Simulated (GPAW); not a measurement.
Entries from a set of simulations; values are calculated unless marked as measured.

### A GW chain in GPAW: MgF2 (Sellaite)

It takes space group P4_2/mnm (No. 136, tetragonal). Conventional cell: a = 4.625 Å, b = 4.625 Å, c = 3.052 Å, α = 90.00°, β = 90.00°, γ = 90.00°. Mg has 6 F at 1.98 to 2.00 Å nearest. F has 3 Mg at 1.98 to 2.00 Å nearest. Farther neighbours and most contacts between anions are not listed.

```xyz
6
Lattice="4.6250 0.0000 0.0000 0.0000 4.6250 0.0000 0.0000 0.0000 3.0520" Properties=species:S:1:pos:R:3 pbc="T T T"
Mg    0.0000    0.0000    0.0000
Mg    2.3125    2.3125    1.5260
F     1.4014    1.4014    0.0000
F     0.9111    3.7139    1.5260
F     3.2236    3.2236    0.0000
F     3.7139    0.9111    1.5260
```

```
method               : DFT, LDA, plane waves, PAW (and 1 further level or step)
program              : GPAW 26.7.0
settings of one run  : cutoff 600 eV, GPAW PAW setups 1.2.1 data release, 4×4×6 k-mesh, nbands 158
cost                 : 4 runs, 4.8 min in all on 8 MPI ranks of AMD EPYC 7R43, shared host (the runs of this entry)
notes                : The cell and positions come from the Crystallography Open Database and are kept as given unless a step says otherwise. Bands and cutoff are finite, so the gap is not at the basis limit. The miss can reach some tenths of an eV and take either sign; the mesh is an error of its own.
LDA gap              : 6.77 eV, direct
G0W0 gap on the mesh : 11.11 eV
GW settings          : 4×4×6 mesh, 148 bands, screening to 100 eV, Godby-Needs plasmon pole
known limits         : not at the basis limit
```

G0W0 moves the gap on the mesh from 6.77 eV to 11.11 eV (+4.34 eV), with Z of 0.82 and 0.90 at the edges. Only 1 of the mesh's irreducible points was corrected, so a valley elsewhere could overtake.

[Paths, hosts, dates, memory and timing lines, banners, echoed tables and standing remarks are left out of the program output.]

[Logs are printed without paths, hosts, clocks, repeated set-up lines and the standing remarks that a program may print on its own settings, such as how far it seeks lower states.]

[Runs of the session that timed out or met a known fault of the program may be left out.]

[Hosts, paths, dates, database ids (printed as entryN), source tags and the programs' standing remarks are cut or masked in the printed files.]
